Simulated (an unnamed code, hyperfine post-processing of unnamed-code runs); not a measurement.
# A contact shift by hand: 7Li in Li2MnP2O7

A spin-polarised calculation (DFT, PBEsol+U, plane-wave PAW, default files (PAW set soft_2), collinear spin, scalar-relativistic; the unnamed code) with all Mn moments parallel (S = 2.5 each) puts a spin density ρ↑ − ρ↓ of 0.003893 e/Å³, counted along the moments, at one Li nucleus (2 Mn through links of 137° (2)). Take g = 2, spin-only moments and Θ = 0 K (a pure Curie law); γ/2π of 7Li is 16.5483 MHz/T.

**Task.** Find the contact field, the hyperfine constant and the contact shift at 340 K and 400 K, supposing that the crystal is a paramagnet with these local moments at both.

1. A spin density ρ_s carries a moment density μB ρ_s, and the contact field is B_c = (2μ₀/3) μB ρ_s. For 1 e/Å³ that is 7.769 T, so B_c = 0.03024 T.

2. With H = A S·I summed over the ions, A = γB_c/(2πS) = 16.5483 × 0.03024 / 2.5 = 0.200 MHz.

3. In a field B0 the paramagnet reaches only a fraction of saturation, M/M_sat = g μB (S + 1) B0 / [3 k_B (T − Θ)]. At 340 K this is 4.6098e-03 per tesla, or 4.33 % at 9.4 T.

4. The shift is that fraction of B_c over B0, so B0 drops out: δ = 0.03024 × 4.6098e-03 × 10⁶ = 139 ppm at 340 K.

5. At 400 K it scales by (340 − Θ)/(400 − Θ) = 0.850, to 118 ppm.

6. The sign says that the spin at the nucleus is parallel to the Mn moments, as where half-filled orbitals delocalise onto the site. Over this level and the 2 others of the session's ladder with the same moment and an open gap (any hybrids aside), the field runs from 0.0302 to 0.0326 T. Orbital and pseudocontact parts are not included.

Run time: 19 s on 4 threads of Intel Xeon Platinum 8488C (Sapphire Rapids), shared host (unnamed code, SCF and fields at the nuclei, PBEsol+U, spin-polarised, Li2MnP2O7, 24 atoms, k-mesh 3×3×4, cutoff 420 eV).

[Hosts, paths, dates, database ids (printed as entryN), source tags and the programs' standing remarks are cut or masked in the printed files.]
